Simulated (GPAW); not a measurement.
# Magnetic state of NiS from several starts

A self-consistent run ends on one state, which hangs on the start. Several orders of NiS are started in GPAW and their energies compared.

Main program and level: GPAW 26.7.0; PBE with U = 6 eV on Ni d; plane waves with GPAW's PAW setups, scalar-relativistic.

The database entry behind the starting cell differs from later determinations by our own check (about 0.4 % short), so it need not match the best structure at ambient conditions.

### Step 1. Set-up

Symmetry: P6_3/mmc, No. 194, hexagonal system. Conventional cell: a = 3.425 Å, b = 3.425 Å, c = 5.340 Å, α = 90.00°, β = 90.00°, γ = 120.00°. Nearest to Ni lie 6 S at 2.39 Å and 2 Ni at 2.67 Å. S has 6 Ni at 2.39 Å nearest. Farther neighbours and most contacts between anions are not listed.

As a file:

```cif
data_structure
_symmetry_space_group_name_H-M 'P 1'
_symmetry_Int_Tables_number 1
_cell_length_a 3.4250
_cell_length_b 3.4250
_cell_length_c 5.3400
_cell_angle_alpha 90.000
_cell_angle_beta 90.000
_cell_angle_gamma 120.000
_cell_volume 54.25
loop_
_atom_site_label
_atom_site_type_symbol
_atom_site_fract_x
_atom_site_fract_y
_atom_site_fract_z
_atom_site_occupancy
Ni1 Ni 0.00000 0.00000 0.00000 1
Ni2 Ni 0.00000 0.00000 0.50000 1
S3 S 0.33333 0.66667 0.25000 1
S4 S 0.66667 0.33333 0.75000 1
```

### Step 2. Order 1, typed as ferro ++

The parallel start comes first: it fits the smallest cell, keeps the most symmetry and shows whether parallel moments form. A Hubbard U of customary size acts on the open shell; it was not fitted to this crystal.

File order1.py:

```python
import json
import numpy as np
from ase import Atoms
from ase.parallel import paropen, parprint
from gpaw import GPAW

atoms = Atoms(['Ni', 'Ni', 'S', 'S'],
    cell=[[3.425, 0.0, 0.0],
         [-1.7125, 2.96613701, 0.0],
         [0.0, 0.0, 5.34]],
    scaled_positions=[[0.0, 0.0, 0.0],
         [0.0, 0.0, 0.5],
         [0.33333333, 0.66666667, 0.25],
         [0.66666667, 0.33333333, 0.75]],
    pbc=True,
    magmoms=[2.0, 2.0, 0.0, 0.0])
atoms.calc = GPAW(mode={'name': 'pw', 'ecut': 550},
    xc='PBE',
    kpts={'size': (8, 8, 4), 'gamma': True},
    occupations={'name': 'fermi-dirac', 'width': 0.05},
    convergence={'density': 1e-05, 'energy': 1e-05},
    maxiter=200,
    setups={'Ni': ':d,6.0'},
    symmetry={'tolerance': 1e-4},
    txt='order1.txt')
e = atoms.get_potential_energy(force_consistent=True)
res = {'free_energy': e, 'energy_sigma0': atoms.get_potential_energy(), 'fermi_energy': atoms.calc.get_fermi_level()}
res['moments'] = atoms.get_magnetic_moments().tolist()
res['total'] = atoms.get_magnetic_moment()
parprint('site moments (muB):', np.round(res['moments'], 3))
parprint(f"total moment: {res['total']:.3f} muB")
parprint(f'free energy: {e:.6f} eV')
atoms.calc.write('order1.gpw')
with paropen('results.json', 'w') as f:
    json.dump(res, f)
```

The run is started by

```bash
OMP_NUM_THREADS=1 mpirun -n 4 gpaw python order1.py > order1.log
```

Log:

```text
site moments (muB): [1.668 1.668 0.206 0.206]
total moment: 4.000 muB
free energy: -19.250948 eV

--- order1.txt ---
Input parameters:
  mode=PW(ecut=550),
  convergence={'density': 1e-05, 'energy': 1e-05},
  kpts=MonkhorstPack(size=(8, 8, 4), gamma=True),
  maxiter=200,
  occupations=Occupations(name='fermi-dirac', width=0.05),
  setups={'Ni': ':d,6.0'},
  symmetry=Symmetry(tolerance=0.0001),
  xc=XC(name='PBE')

Diagonalizing LCAO Hamiltonian
Converting LCAO to pw mode

            S

       NiS

       Ni

Atoms  # Å, Bohr magnetons
|   | symbol |         x |        y |        z |    initial magnetic moments |
|---|--------|-----------|----------|----------|-----------------------------|
| 0 |     Ni |  0.000000 | 0.000000 | 0.000000 | ( 0.0000,  0.0000,  2.0000) |
| 1 |     Ni |  0.000000 | 0.000000 | 2.670000 | ( 0.0000,  0.0000,  2.0000) |
| 2 |      S | -0.000000 | 1.977425 | 1.335000 | ( 0.0000,  0.0000,  0.0000) |
| 3 |      S |  1.712500 | 0.988712 | 4.005000 | ( 0.0000,  0.0000,  0.0000) |

Unit cell  # Å
| periodic |         x |        y |        z |  lengths |     angles |
|----------|-----------|----------|----------|----------|------------|
|      yes |  3.425000 | 0.000000 | 0.000000 | 3.425000 |  90.000000 |
|      yes | -1.712500 | 2.966137 | 0.000000 | 3.425000 |  90.000000 |
|      yes |  0.000000 | 0.000000 | 5.340000 | 5.340000 | 120.000000 |

Number of symmetries: 12

BZ-sampling:
  Number of BZ points: 256
  Number of IBZ points: 35

  Monkhorst-Pack size: [8, 8, 4]
  Monkhorst-Pack shift: [0.0625, 0.0625, 0.125]

K-points  # in reciprocal-cell coordinates
|     |                                coordinates |     weight |
|-----|--------------------------------------------|------------|
|   0 | (  0.00000000,   0.00000000,   0.00000000) | 0.00390625 |
|   1 | (  0.00000000,   0.00000000,   0.25000000) | 0.00781250 |
|   2 | (  0.00000000,   0.00000000,   0.50000000) | 0.00390625 |
|   3 | (  0.12500000,   0.00000000,  -0.25000000) | 0.02343750 |
|   4 | (  0.12500000,   0.00000000,   0.00000000) | 0.02343750 |
|   5 | (  0.12500000,   0.00000000,   0.25000000) | 0.02343750 |
|   6 | (  0.12500000,   0.00000000,   0.50000000) | 0.02343750 |
|   7 | (  0.25000000,  -0.12500000,   0.00000000) | 0.02343750 |
|   8 | (  0.25000000,  -0.12500000,   0.25000000) | 0.04687500 |
|   9 | (  0.25000000,  -0.12500000,   0.50000000) | 0.02343750 |
| ... |                                            |            |
|  34 | (  0.50000000,   0.50000000,   0.50000000) | 0.01171875 |

Plane wave coefficients: 1640
Cutoff: 550.0 eV

Spin-components: 2 (collinear spins)
Bands:           32
Projectors:      22
Spin-degeneracy: 1
Datatype:        complex128

Parallelization:
  kpt:    4
  domain: 1
  band:   1

Density:
  Valence electrons: 44.0
  Components: 2
  Grid points: [20 20 30]
  Charge: 0.0  # |e|

Potential:
  Grid points: [20 20 30]

species:
  Ni:
    name:    Nickel
    Z:       28.0
    valence: 16
    core:    12
    charge:  0.0  # [|e|]
    Hubbard: {U: 6.0,  # eV
              l: 2,
              scale: True}
    compensation charges:
      type: gauss
      rc: 0.36  # [Å]
      lmax: 2
    cutoffs:
      filter: 2.14  # [Å]
      core: 1.98  # [Å]
    projectors
    | kind |    occ | energy [eV] | rcut [Å] |
    |------|--------|-------------|----------|
    |   4s |  2.000 |      -5.642 |    1.164 |
    |   3p |  6.000 |     -71.394 |    1.207 |
    |   4p |  0.000 |      -1.226 |    1.207 |
    |   3d |  8.000 |      -8.875 |    1.138 |
    |    s |        |      21.570 |    1.164 |
    |    d |        |      18.337 |    1.138 |

    Using partial waves for Ni as LCAO basis

  S:
    name:    Sulfur
    Z:       16.0
    valence: 6
    core:    10
    charge:  0.0  # [|e|]
    compensation charges:
      type: gauss
      rc: 0.24  # [Å]
      lmax: 2
    cutoffs:
      filter: 1.77  # [Å]
      core: 1.66  # [Å]
    projectors
    | kind |    occ | energy [eV] | rcut [Å] |
    |------|--------|-------------|----------|
    |   3s |  2.000 |     -17.254 |    0.974 |
    |   3p |  4.000 |      -7.008 |    0.979 |
    |    s |        |       9.957 |    0.974 |
    |    p |        |      20.203 |    0.979 |
    |    d |        |       0.000 |    0.900 |

    Using partial waves for S as LCAO basis

Reference energy: -104451.236690  # eV

eigensolver:
  PPCG
  Converge bands: occupied
  niter=2

density mixing:
  MSR1-Mixer
  Pratt-step length: 0.05
  Maximum mixing coefficient: 0.75
  Old densities: 10
  SVD Regularization: 0.005
  Good broyden scale: 1.0
  Trust region scale: 1.0
  Backstep threshold: 4.0
  History deletion threshold: 6.0
  Fourier metric: weight=20.0, sigma=0.015

occupation numbers:
  Fermi-Dirac:
    width: 0.0500  # eV

poisson solver:
  ecut: 4400.0  # eV

xc functional:
  name: PBE with 2 nearest neighbor stencil

convergence criteria:
- Maximum integral of absolute [dens]ity change: 1e-05 electrons / valence electron
- Maximum [total energy] change in last 3 cyles: 1e-05 eV / valence electron
- Maximum integral of absolute [eigenst]ate change: 4e-08 eV^2 / valence electron
maximum number of iterations: 200

SCF iterations
|iter     |      energy | eigst |  dens |  magmom |
|---------|-------------|-------|-------|---------|
|iter:   1|       0s |  -17.178175 | +0.37 |       |  +4.0020|
|iter:   2|       1s |  -16.246295 | -1.01 | -0.84 |  +3.8754|
|iter:   3|       3s |  -16.369666 | -1.80 | -0.97 |  +3.5217|
|iter:   4|       4s |  -17.164373 | -2.09 | -1.29 |  +3.3251|
|iter:   5|       6s |  -18.506442 | -2.00 | -1.45 |  +3.0305|
|iter:   6|       7s |  -18.979732 | -2.30 | -1.54 |  +3.3300|
|iter:   7|       9s |  -19.115435 | -2.05 | -1.54 |  +3.7739|
|iter:   8|      10s |  -19.253633 | -2.15 | -2.04 |  +4.2079|
|iter:   9|      12s |  -19.237257 | -2.69 | -2.06 |  +3.9187|
|iter:  10|      13s |  -19.250965 | -3.15 | -2.29 |  +4.0137|
|iter:  11|      15s |  -19.250930 | -4.99 | -2.78 |  +3.9860|
|iter:  12|      16s |  -19.250920c| -5.08 | -3.12 |  +3.9954|
|iter:  13|      18s |  -19.250912c| -6.17 | -3.72 |  +3.9969|
|iter:  14|      19s |  -19.250914c| -7.55c| -4.03 |  +3.9990|
|iter:  15|      20s |  -19.250914c| -7.06 | -4.26 |  +3.9998|
|iter:  16|      21s |  -19.250914c| -8.14c| -5.10c|  +3.9999|

Converged in 16 steps
Energy contributions relative to reference atoms: (reference = -104451.236690)

Energy contributions:
  Kinetic:          76.236014
  Coulomb:         -61.688050
  Zero:              0.116588
  External:          0.000000
  Xc:              -33.915432
  Entropy:          -0.000068
  Spinorbit:         0.000000
  ----------------------------
  Free energy:     -19.250948
  Extrapolated:    -19.250914

dipole moment: (-6.939840, -12.020156, -10.820069)  # |e|*Ang

Total magnetic moment: (0.000000, 0.000000, 3.999903)

Local magnetic moments
|        x |        y |        z |
|----------|----------|----------|
| 0.000000 | 0.000000 | 1.667584 |  # Ni   0
| 0.000000 | 0.000000 | 1.667592 |  # Ni   1
| 0.000000 | 0.000000 | 0.205912 |  # S    2
| 0.000000 | 0.000000 | 0.205912 |  # S    3

Fermi level: 9.049
Eigenvalues  # (at kpt = [0.000, 0.000, 0.000])
| band index |      eig [eV] | occ [0-1] |      eig [eV] | occ [0-1] |
|------------|---------------|-----------|---------------|-----------|
|          0 |       -56.869 |     1.000 |       -54.852 |     1.000 |
|        ... |               |           |               |           |
|         14 |         2.360 |     1.000 |         5.441 |     1.000 |
|         15 |         2.360 |     1.000 |         5.577 |     1.000 |
|         16 |         2.848 |     1.000 |         5.582 |     1.000 |
|         17 |         2.849 |     1.000 |         7.719 |     1.000 |
|         18 |         4.437 |     1.000 |         7.720 |     1.000 |
|         19 |         7.401 |     1.000 |         8.409 |     1.000 |
|         20 |         7.401 |     1.000 |         9.337 |     0.003 |
|         21 |         8.078 |     1.000 |         9.346 |     0.003 |
|         22 |         8.561 |     1.000 |        11.946 |     0.000 |
|         23 |         8.561 |     1.000 |        11.946 |     0.000 |
|         24 |        12.342 |     0.000 |        12.538 |     0.000 |
|         25 |        12.874 |     0.000 |        13.256 |     0.000 |
|         26 |        15.338 |     0.000 |        15.630 |     0.000 |
|         27 |        15.338 |     0.000 |        15.630 |     0.000 |
|         28 |        18.124 |     0.000 |        18.442 |     0.000 |
|         29 |        18.603 |     0.000 |        19.450 |     0.000 |
|        ... |               |           |               |           |
|         31 |        19.063 |     0.000 |        19.525 |     0.000 |

Gap: 0.591 eV
Transition (v -> c):
  (s=0, k=32, n=23, [0.50, 0.50, 0.00]) -> (s=1, k=0, n=20, [0.00, 0.00, 0.00])
Direct/indirect transitions are different
Direct gap: 0.754 eV
Transition at: (s=0->1, k=4, n=23, [0.12, 0.00, 0.00])
```

Elapsed: 27 s, on 4 MPI ranks of Arm Neoverse V2, shared host; peak memory 0.79 GiB.

Spin moment in the augmentation sphere by atom:

| atom | spin moment in the augmentation sphere (μB) |
| --- | --- |
| Ni1 | 1.67 |
| Ni2 | 1.67 |
| S3 | 0.21 |
| S4 | 0.21 |

Numbers from this step:

```
magnetization : 4.000 μB
final state   : ferromagnetic
```

After 16 cycles the largest moment stands at 1.67 μB.

### Step 3. Start 2: antiferro q=(0,1/2,0) +--+

Another pattern of signs weighs the neighbour shells otherwise.

The cell is doubled to 8 atoms to hold this order. Its mesh is chosen so that both cells sample the same points.

File order2.py:

```python
import json
import numpy as np
from ase import Atoms
from ase.parallel import paropen, parprint
from gpaw import GPAW

atoms = Atoms(['Ni', 'Ni', 'Ni', 'Ni', 'S', 'S', 'S', 'S'],
    cell=[[3.425, 0.0, 0.0],
         [-3.425, 5.93227402, 0.0],
         [0.0, 0.0, 5.34]],
    scaled_positions=[[0.0, 0.0, 0.0],
         [0.0, 0.5, 0.0],
         [0.0, 0.0, 0.5],
         [0.0, 0.5, 0.5],
         [0.33333333, 0.33333333, 0.25],
         [0.33333333, 0.83333333, 0.25],
         [0.66666667, 0.16666667, 0.75],
         [0.66666667, 0.66666667, 0.75]],
    pbc=True,
    magmoms=[2.0, -2.0, -2.0, 2.0, 0.0, 0.0, 0.0, 0.0])
atoms.calc = GPAW(mode={'name': 'pw', 'ecut': 550},
    xc='PBE',
    kpts={'size': (8, 4, 4), 'gamma': True},
    occupations={'name': 'fermi-dirac', 'width': 0.05},
    convergence={'density': 1e-05, 'energy': 1e-05},
    maxiter=200,
    setups={'Ni': ':d,6.0'},
    symmetry={'tolerance': 1e-4},
    txt='order2.txt')
e = atoms.get_potential_energy(force_consistent=True)
res = {'free_energy': e, 'energy_sigma0': atoms.get_potential_energy(), 'fermi_energy': atoms.calc.get_fermi_level()}
res['moments'] = atoms.get_magnetic_moments().tolist()
res['total'] = atoms.get_magnetic_moment()
parprint('site moments (muB):', np.round(res['moments'], 3))
parprint(f"total moment: {res['total']:.3f} muB")
parprint(f'free energy: {e:.6f} eV')
atoms.calc.write('order2.gpw')
with paropen('results.json', 'w') as f:
    json.dump(res, f)
```

The run is started by

```bash
OMP_NUM_THREADS=1 mpirun -n 4 gpaw python order2.py > order2.log
```

Log:

```text
site moments (muB): [ 1.582 -1.582 -1.582  1.582  0.     0.     0.     0.   ]
total moment: -0.000 muB
free energy: -38.944692 eV

--- order2.txt ---
Input parameters:
  mode=PW(ecut=550),
  convergence={'density': 1e-05, 'energy': 1e-05},
  kpts=MonkhorstPack(size=(8, 4, 4), gamma=True),
  maxiter=200,
  occupations=Occupations(name='fermi-dirac', width=0.05),
  setups={'Ni': ':d,6.0'},
  symmetry=Symmetry(tolerance=0.0001),
  xc=XC(name='PBE')

Diagonalizing LCAO Hamiltonian
Converting LCAO to pw mode

             S

         Ni     S
          S
           Ni
            S
         Ni
           Ni

Atoms  # Å, Bohr magnetons
|   | symbol |         x |        y |        z |    initial magnetic moments |
|---|--------|-----------|----------|----------|-----------------------------|
| 0 |     Ni |  0.000000 | 0.000000 | 0.000000 | ( 0.0000,  0.0000,  2.0000) |
| 1 |     Ni | -1.712500 | 2.966137 | 0.000000 | ( 0.0000,  0.0000, -2.0000) |
| 2 |     Ni |  0.000000 | 0.000000 | 2.670000 | ( 0.0000,  0.0000, -2.0000) |
| 3 |     Ni | -1.712500 | 2.966137 | 2.670000 | ( 0.0000,  0.0000,  2.0000) |
| 4 |      S |  0.000000 | 1.977425 | 1.335000 | ( 0.0000,  0.0000,  0.0000) |
| 5 |      S | -1.712500 | 4.943562 | 1.335000 | ( 0.0000,  0.0000,  0.0000) |
| 6 |      S |  1.712500 | 0.988712 | 4.005000 | ( 0.0000,  0.0000,  0.0000) |
| 7 |      S | -0.000000 | 3.954849 | 4.005000 | ( 0.0000,  0.0000,  0.0000) |

Unit cell  # Å
| periodic |         x |        y |        z |  lengths |     angles |
|----------|-----------|----------|----------|----------|------------|
|      yes |  3.425000 | 0.000000 | 0.000000 | 3.425000 |  90.000000 |
|      yes | -3.425000 | 5.932274 | 0.000000 | 6.850000 |  90.000000 |
|      yes |  0.000000 | 0.000000 | 5.340000 | 5.340000 | 120.000000 |

Number of symmetries: 2

BZ-sampling:
  Number of BZ points: 128
  Number of IBZ points: 68

  Monkhorst-Pack size: [8, 4, 4]
  Monkhorst-Pack shift: [0.0625, 0.125, 0.125]

Plane wave coefficients: 3220
Cutoff: 550.0 eV

Spin-components: 2 (collinear spins)
Bands:           57
Projectors:      44
Spin-degeneracy: 1
Datatype:        complex128

Parallelization:
  kpt:    4
  domain: 1
  band:   1

Density:
  Valence electrons: 88.0
  Components: 2
  Grid points: [20 40 30]
  Charge: 0.0  # |e|

Potential:
  Grid points: [20 40 30]

[... setups left out ...]
Reference energy: -208902.473379  # eV

eigensolver:
  PPCG
  Converge bands: occupied
  niter=2

density mixing:
  MSR1-Mixer
  Pratt-step length: 0.05
  Maximum mixing coefficient: 0.75
  Old densities: 10
  SVD Regularization: 0.005
  Good broyden scale: 1.0
  Trust region scale: 1.0
  Backstep threshold: 4.0
  History deletion threshold: 6.0
  Fourier metric: weight=20.0, sigma=0.015

occupation numbers:
  Fermi-Dirac:
    width: 0.0500  # eV

poisson solver:
  ecut: 4400.0  # eV

xc functional:
  name: PBE with 2 nearest neighbor stencil

convergence criteria:
- Maximum integral of absolute [dens]ity change: 1e-05 electrons / valence electron
- Maximum [total energy] change in last 3 cyles: 1e-05 eV / valence electron
- Maximum integral of absolute [eigenst]ate change: 4e-08 eV^2 / valence electron
maximum number of iterations: 200

SCF iterations
|iter     |      energy | eigst |  dens |  magmom |
|---------|-------------|-------|-------|---------|
|iter:   1|       0s |  -34.320492 | +0.65 |       |  +0.0000|
|iter:   2|      11s |  -32.758225 | -0.50 | -0.86 |  +0.0000|
|iter:   3|      21s |  -33.320274 | -0.95 | -0.98 |  +0.0000|
|iter:   4|      31s |  -35.148435 | -1.60 | -1.35 |  +0.0000|
|iter:   5|      40s |  -38.231415 | -0.90 | -1.50 |  -0.0000|
|iter:   6|      50s |  -38.694188 | -1.85 | -1.90 |  -0.0000|
|iter:   7|      59s |  -38.942332 | -1.83 | -1.90 |  +0.0000|
|iter:   8|      69s |  -38.940063 | -2.67 | -2.14 |  +0.0000|
|iter:   9|      78s |  -38.940840 | -2.80 | -2.24 |  +0.0000|
|iter:  10|      87s |  -38.942665 | -2.93 | -2.70 |  +0.0000|
|iter:  11|      97s |  -38.943117 | -3.94 | -2.95 |  +0.0000|
|iter:  12|     106s |  -38.943051c| -4.86 | -3.29 |  +0.0000|
|iter:  13|     115s |  -38.943361c| -5.02 | -3.44 |  +0.0000|
|iter:  14|     125s |  -38.943672c| -5.18 | -3.91 |  +0.0000|
|iter:  15|     134s |  -38.943991c| -5.08 | -4.03 |  -0.0000|
|iter:  16|     143s |  -38.944162c| -5.41 | -4.04 |  -0.0000|
|iter:  17|     153s |  -38.944390c| -5.04 | -4.15 |  -0.0000|
|iter:  18|     162s |  -38.944524c| -5.14 | -4.30 |  -0.0000|
|iter:  19|     172s |  -38.944634c| -5.07 | -4.44 |  +0.0000|
|iter:  20|     181s |  -38.944664c| -5.71 | -4.50 |  +0.0000|
|iter:  21|     190s |  -38.944689c| -5.44 | -4.49 |  +0.0000|
|iter:  22|     200s |  -38.944692c| -6.03 | -4.79 |  +0.0000|
|iter:  23|     209s |  -38.944692c| -7.32 | -5.23c|  -0.0000|
|iter:  24|     214s |  -38.944692c| -7.76c| -5.59c|  -0.0000|

Converged in 24 steps
Energy contributions relative to reference atoms: (reference = -208902.473379)

Energy contributions:
  Kinetic:         146.407764
  Coulomb:        -118.811364
  Zero:              0.251954
  External:          0.000000
  Xc:              -66.793047
  Entropy:          -0.000000
  Spinorbit:         0.000000
  ----------------------------
  Free energy:     -38.944692
  Extrapolated:    -38.944692

dipole moment: (-13.847336, -23.984280, -21.589705)  # |e|*Ang

Total magnetic moment: (0.000000, 0.000000, -0.000000)

Local magnetic moments
|        x |        y |         z |
|----------|----------|-----------|
| 0.000000 | 0.000000 |  1.581793 |  # Ni   0
| 0.000000 | 0.000000 | -1.581794 |  # Ni   1
| 0.000000 | 0.000000 | -1.581793 |  # Ni   2
| 0.000000 | 0.000000 |  1.581794 |  # Ni   3
| 0.000000 | 0.000000 |  0.000000 |  # S    4
| 0.000000 | 0.000000 |  0.000000 |  # S    5
| 0.000000 | 0.000000 |  0.000000 |  # S    6
| 0.000000 | 0.000000 |  0.000000 |  # S    7

Fermi level: 9.077
Eigenvalues  # (at kpt = [0.000, 0.000, 0.000])
| band index |      eig [eV] | occ [0-1] |      eig [eV] | occ [0-1] |
|------------|---------------|-----------|---------------|-----------|
|          0 |       -56.644 |     1.000 |       -56.644 |     1.000 |
|        ... |               |           |               |           |
|         36 |         5.209 |     1.000 |         5.209 |     1.000 |
|         37 |         5.801 |     1.000 |         5.801 |     1.000 |
|         38 |         6.701 |     1.000 |         6.701 |     1.000 |
|         39 |         6.793 |     1.000 |         6.793 |     1.000 |
|         40 |         7.499 |     1.000 |         7.499 |     1.000 |
|         41 |         7.500 |     1.000 |         7.500 |     1.000 |
|         42 |         7.880 |     1.000 |         7.880 |     1.000 |
|         43 |         8.189 |     1.000 |         8.189 |     1.000 |
|         44 |        10.018 |     0.000 |        10.018 |     0.000 |
|         45 |        11.077 |     0.000 |        11.077 |     0.000 |
|         46 |        11.163 |     0.000 |        11.163 |     0.000 |
|         47 |        11.189 |     0.000 |        11.189 |     0.000 |
|         48 |        12.427 |     0.000 |        12.427 |     0.000 |
|         49 |        12.919 |     0.000 |        12.919 |     0.000 |
|         50 |        13.046 |     0.000 |        13.046 |     0.000 |
|         51 |        13.248 |     0.000 |        13.248 |     0.000 |
|        ... |               |           |               |           |
|         56 |        18.294 |     0.000 |        18.294 |     0.000 |

Gap: 1.746 eV
Transition (v -> c):
  (s=0, k=67, n=43, [0.50, 0.50, 0.50]) -> (s=0, k=67, n=44, [0.50, 0.50, 0.50])
No difference between direct/indirect transitions
```

Elapsed: 3.9 min, on 4 MPI ranks; peak memory 1.3 GiB; 15 min of CPU time.

Spin moment in the augmentation sphere by atom:

| atom | spin moment in the augmentation sphere (μB) |
| --- | --- |
| Ni1 | 1.58 |
| Ni2 | -1.58 |
| Ni3 | -1.58 |
| Ni4 | 1.58 |
| S5 | 0.00 |
| S6 | 0.00 |
| S7 | 0.00 |
| S8 | 0.00 |

This step gave:

- magnetization: 0 μB
- final state: antiferromagnetic

It lies 111 meV a seeded atom under the first start, and its largest moment is 1.58 μB against 1.67 μB.

[end of part 1 of 2]

[Logs and program files are shortened in this print: banners, set-up blocks, solver, clock and traceback lines can be left out without a mark of their own.]

[Logs are printed without paths, hosts, clocks, repeated set-up lines and the standing remarks that a program may print on its own settings, such as how far it seeks lower states.]

[Hosts, paths, dates, database ids (printed as entryN), source tags and the programs' standing remarks are cut or masked in the printed files.]

[Where a cell is said to come from a database of computed structures, the database is the Materials Project.]
